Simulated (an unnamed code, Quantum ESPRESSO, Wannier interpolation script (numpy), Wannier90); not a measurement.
# Do two codes agree on the Hall response of Fe?, part 2 of 2

The same cell of Fe goes through two programs. Which numbers are robust?

unnamed code, and Quantum ESPRESSO with Wannier90; PBE, plane waves, spinors with spin–orbit coupling; Wannier interpolation.

So far. Step 4 (Interpolation on dense meshes): On the meshes from coarse to fine the Hall conductivity along the spin axis at 300 K reads -785, -809 and -821 S/cm. The last step changes it by about 1 %, so at the Fermi energy the sum has settled for this model. Step 5 (The state with spin–orbit coupling, Quantum ESPRESSO): The run ends ferromagnetic, in the typed pattern.

## (8) Subspace and localisation

Level of this step: PBE plane-wave DFT on spinors with spin-orbit coupling, PseudoDojo norm-conserving fully relativistic potentials; Wannier functions (Wannier90).

Wannier90 first disentangles the subspace, then fixes the gauge.

File w.win:

```
num_wann = 18
num_bands = 38
exclude_bands = 1-8
dis_win_max = 70.02
dis_froz_max = 21.34
dis_num_iter = 200
dis_conv_tol = 1e-7
dis_mix_ratio = 0.8
num_iter = 200
conv_tol = 1e-6
conv_window = 4
num_print_cycles = 50
guiding_centres = true
spinors = true
spn_formatted = true
write_u_matrices = true
begin projections
f=0.000000,0.000000,0.000000:s;p;d
end projections
begin unit_cell_cart
ang
 -1.42016333 1.42016333 1.42016333
 1.42016333 -1.42016333 1.42016333
 1.42016333 1.42016333 -1.42016333
end unit_cell_cart
begin atoms_frac
Fe 0.00000000 0.00000000 0.00000000
end atoms_frac
mp_grid = 7 7 7
begin kpoints
 0.0000000000 0.0000000000 0.0000000000
 0.0000000000 0.0000000000 0.1428571429
 0.0000000000 0.0000000000 0.2857142857
 ... (the rest of the uniform mesh)
end kpoints
```

On the command line:

```
$ OMP_NUM_THREADS=1 mpirun -n 4 wannier90.x w > wannier90.out
```

What it wrote:

```text
[excerpt: banners, tables of k-points and intermediate centres left out]
                                    SYSTEM
                                    ------
                              Lattice Vectors (Ang)
                    a_1    -1.420163   1.420163   1.420163
                    a_2     1.420163  -1.420163   1.420163
                    a_3     1.420163   1.420163  -1.420163
                   Unit Cell Volume:      11.45710  (Ang^3)
                        Reciprocal-Space Vectors (Ang^-1)
                    b_1     0.000000   2.212135   2.212135
[...]
 All done: wannier90 exiting
```

This step gave:

* gauge-invariant spread: 9.916 Å²
* diagonal spread: 4.80e-6 Å²
* off-diagonal spread: 6.215 Å²
* total spread: 16.13 Å²

Interpolated by postw90 (geninterp) along a path through the zone, the model misses the run's bands near the Fermi energy by 6.8 meV r.m.s. (38 meV at most).

## (9) Interpolation on dense meshes

The same sums are made on Wannier90's model.

A script takes Wannier90's subspace and gauge as they are, with no iterations of its own, and reads the exact spin matrices. Pairs of states closer than 0.02 eV are damped in the spin and orbital sums (the key broadening serves the optics alone). Meshes are rounded to multiples of the Wannier mesh, and the results are averaged over the point group, which imposes its zeros and equalities. The key l_leaves_out drops the listed p shells from the orbital operator. Vectors are given as (σ_yz, σ_zx, σ_xy). The axis is that of the majority spin, which the programs print as a positive magnetization (up less down electrons); the magnetic moment of electrons points against their spin, so papers that count along it give the other sign.

File berry.in:

```
seed = w
model = wannier90
reduce_mesh = true
fermi_energy = 18.33786
temperature = 300
threads = 4
electrons = 8
moments = 1.585 1.585 0.000
meshes = 42 42 42  84 84 84  126 126 126
outer_window = 9.77 70.02
frozen_window = 9.77 21.34
l_leaves_out = 2  # p shells of the metals
broadening = 0.2
plane = -0.5 -0.0 -0.5  1 0 0  0 0 1
plane_points = 61
node_window = 0.2
node_mesh = 14
```

On the command line:

```
$ python berry.py berry.in
```

What it wrote:

```text
Wannier interpolation of Berry-phase quantities

 bands 38, functions 18, k-points 343 (7 7 7), neighbours 12
 states in the outer window: 30 to 37; frozen: 10 to 12
 subspace: Omega_I = 9.9161 A^2 [...]; least singular value of the projections 2.34e-01; [...]; share on the trial orbitals 0.9850
 total spread 16.1312 A^2
   n      centre (A)                     spread (A^2)
   1    0.0000    0.0000    0.0000     1.2979
   2    0.0000    0.0000    0.0000     1.2979
   3    0.0000    0.0000    0.0000     1.4403
   4    0.0000    0.0000    0.0000     1.4403
   5    0.0000    0.0000    0.0000     1.4403
   6    0.0000    0.0000    0.0000     1.4403
[...]
sums are averaged over 8 operations of the point group (4 with time reversal)
 Fermi level of the model for 8 electrons at 300 K: 18.3397 eV (+2 meV from the typed one)
 model ready after 19 s

 anomalous Hall conductivity at the Fermi level (S/cm)
   mesh            T = 0: yz          zx          xy    |  T: yz          zx          xy       seconds   points summed
   42   42   42       -662.9      -662.9         0.0  |      -588.9      -588.9         0.0      21.7     74088
   84   84   84       -764.1      -764.1         0.0  |      -627.5      -627.5         0.0      27.5     96040
  126  126  126       -541.8      -541.8         0.0  |      -561.5      -561.5         0.0      83.4    296695
 mesh 42 42 42: spin Hall z:xy x:yz y:zx     543.3     361.1     404.2; orbital    2119.9    2108.0    2097.7; Nernst   0.702   0.702   0.000
 mesh 84 84 84: spin Hall z:xy x:yz y:zx     532.4     373.1     365.9; orbital    2099.6    2108.0    2099.2; Nernst   0.773   0.773   0.000
 mesh 126 126 126: spin Hall z:xy x:yz y:zx     532.7     356.6     349.4; orbital    2119.1    2112.1    2107.6; Nernst   0.255   0.255   0.000
 largest part removed by the averaging on the shifted mesh 42 42 42 (noise of model and mesh): ahc 56, shc 127, ohc 18

 at the Fermi level, T = 300 K: states below 8.000, density of states 1.001 /eV a cell
 anomalous Nernst conductivity yz zx xy (A/(m K)):     0.255     0.255     0.000
 plasma energies xx yy zz (eV):    6.459    6.459    6.464
 spin moment of the model (muB):    1.575    1.575    0.000
 orbital moment about the atoms (muB):   0.0390   0.0390   0.0000
 spin Hall conductivity ((hbar/e) S/cm); rows current, columns field
   x         0.0        0.0      238.3
             0.0        0.0      356.6
          -223.9     -349.4        0.0
   y         0.0        0.0     -356.6
             0.0        0.0     -238.3
           349.4      223.9        0.0
   z        10.4      532.7        0.0
          -532.7      -10.4        0.0
             0.0        0.0        0.0
 orbital (atom-centred) Hall conductivity ((hbar/e) S/cm); rows current, columns field
   x         0.0        0.0       27.4
             0.0        0.0     2112.1
            25.8    -2107.6        0.0
   y         0.0        0.0    -2112.1
             0.0        0.0      -27.4
          2107.6      -25.8        0.0
   z         7.6     2119.1        0.0
         -2119.1       -7.6        0.0
             0.0        0.0        0.0
[...]
curvature map on 61 x 61 points: largest |Omega| x y z (A^2)       10.6       10.6        3.2

 touching points of neighbouring bands within 0.2 eV: 18 found (6 s; the search isn't exhaustive)
    k (fractional)              lower band  E-EF (eV)  Chern number
   0.5000  -0.5000  -0.4652        5       0.031 line or unresolved
  -0.2133  -0.4728   0.3431        7      -0.161 line or unresolved
  -0.4728  -0.2133   0.3431        7      -0.161 line or unresolved
   0.2285  -0.4711  -0.3787        7      -0.129 line or unresolved
  -0.4711   0.2285  -0.3787        7      -0.129 line or unresolved
  -0.4541   0.2275  -0.3867        7      -0.164 line or unresolved
   0.2275  -0.4541  -0.3867        7      -0.164 line or unresolved
   0.4719  -0.4718   0.4999        6       0.094 line or unresolved
   0.2113   0.4695  -0.3404        7      -0.170 line or unresolved
   0.4695   0.2113  -0.3404        7      -0.170 line or unresolved
   0.2284  -0.4741  -0.3772        7      -0.126 line or unresolved
  -0.4741   0.2284  -0.3772        7      -0.126 line or unresolved
  -0.5000   0.5000   0.4652        5       0.031 line or unresolved
   0.2279  -0.4570  -0.3854        7      -0.156 line or unresolved
  -0.4570   0.2279  -0.3854        7      -0.156 line or unresolved
   0.4645  -0.2284   0.3819        7      -0.140 line or unresolved
  -0.3375   0.4455   0.4460        6      -0.075 line or unresolved
   0.4455  -0.3375   0.4460        6      -0.075 line or unresolved

 done after 161 s
```

Run time: 2.7 min. Hardware: 4 threads; peak memory 0.5 GiB; 10 min of CPU time.

The model follows the run's bands within 1.5 eV of the Fermi energy to 6.8 meV r.m.s. and 38 meV at worst, inside the 50 and 400 meV that were set as limits.

On the meshes from coarse to fine the Hall conductivity along the spin axis at 300 K reads -833, -887 and -794 S/cm. The last step changes it by about 12 %, so the sum is not converged.

## (10) The two chains compared

Potentials: norm-conserving in the unnamed code, norm-conserving in Quantum ESPRESSO (the same PseudoDojo files). Cutoffs 980 and 1047.6 eV, self-consistent meshes 10×10×10 and 10×10×10, smearing 0.05 and 0.05 eV.

| quantity | unnamed code | Quantum ESPRESSO |
| --- | --- | --- |
| Hall conductivity along the spin axis (S/cm) | -821 | -794 |
| miss along the path near the Fermi energy, r.m.s. (eV) | 0.006037 | 0.0068 |

The runs together, line yz. The anomalous Hall conductivity, yz by shift of the Fermi energy, zero at the neutral filling:

| shift of the Fermi energy (eV) | unnamed code (S/cm) | Quantum ESPRESSO (S/cm) |
| --- | --- | --- |
| -1.50 | 468 | 493 |
| -1.40 | 199 | 165 |
| -1.30 | -266 | -273 |
| -1.20 | -350 | -331 |
| -1.10 | -210 | -190 |
| -1.00 | -646 | -596 |
| -0.90 | -168 | -158 |
| -0.80 | 223 | 250 |
| -0.65 | 260 | 264 |
| -0.55 | -14.6 | -11.1 |
| -0.45 | -210 | -218 |
| -0.35 | -393 | -430 |
| -0.25 | -548 | -515 |
| -0.15 | -449 | -442 |
| -0.05 | -531 | -530 |
| 0.00 | -581 | -562 |
| 0.05 | -572 | -568 |
| 0.15 | -517 | -486 |
| 0.25 | -559 | -589 |
| 0.35 | -439 | -414 |
| 0.45 | -314 | -315 |
| 0.55 | -297 | -296 |
| 0.65 | -283 | -273 |
| 0.80 | -272 | -269 |
| 0.90 | -258 | -256 |
| 1.00 | -251 | -248 |
| 1.10 | -255 | -257 |
| 1.20 | -264 | -265 |
| 1.30 | -277 | -276 |
| 1.40 | -295 | -296 |
| 1.50 | -325 | -320 |

## (11) Outcome

* Hall conductivity along the spin axis, the unnamed code: -821 S/cm
* Hall conductivity along the spin axis, Quantum ESPRESSO: -794 S/cm

In words: The Hall conductivities, -821 and -794, differ by 3.3 % of the larger, which lies inside the last mesh step of the sums (93), so no difference between the programs is shown. A shift of the Fermi energy by ±0.1 eV moves the largest component of the unnamed-code model between -581 and -478 S/cm. Leaving out the off-diagonal position elements (the tight-binding limit) moves the Hall vector by 0.56 %. In doubt for Quantum ESPRESSO: the Hall value (not converged in the mesh). Over the scan the two curves (yz) lie furthest apart at a shift of -1.00 eV (-646 against -596), which is 7.7 % of the larger curve's peak. Both models are summed by one script on like meshes, so this tests the states and the Wannier functions, not the sum. The spin operators differ too: projected for the unnamed code, exact for Quantum ESPRESSO. postw90, at 0 K, on coarse meshes and at the typed Fermi energy, gives a Hall vector of (-493, -493, -3) S/cm on 35×35×35; sums at 0 K on such meshes scatter, so these are rough checks. The self-consistent runs give net moments of 2.17 and 2.16 μB a cell. No headline spin Hall value is taken, since the listed components don't have their spin along these moments. Only the intrinsic part is computed; wherever there are carriers, scattering adds side-jump and skew parts of either sign. The typed magnetic state was kept.

Computed beside measured (counted along the magnetisation):

| run | computed (S/cm) | measured | ratio |
| --- | --- | --- | --- |
| unnamed code | 821 | 1032 | 0.80 |
| Quantum ESPRESSO | 794 | 1032 | 0.77 |

How well it matches: The last run gives 0.77 of the measured value, fair agreement. The cited paper computes 753 S/cm itself, close to the value here, so the miss is not peculiar to this run. The direction of the moments in the measurement isn't matched here. Measured values hold side-jump and skew-scattering parts, disorder and temperature, and differ between samples; the intrinsic part is sensitive to where the functional puts states near the Fermi energy.

[Logs and program files are shortened in this print: banners, set-up blocks, solver, clock and traceback lines can be left out without a mark of their own.]

[Logs are printed without paths, hosts, clocks, repeated set-up lines and the standing remarks that a program may print on its own settings, such as how far it seeks lower states.]

[Hosts, paths, dates, database ids (printed as entryN), source tags and the programs' standing remarks are cut or masked in the printed files.]

[Where a cell is said to come from a database of computed structures, the database is the Materials Project.]

[Lattice constants of own cells that a recipe calls measured were typed without a cited source.]

[This study's Quantum ESPRESSO runs used version 7.5.]
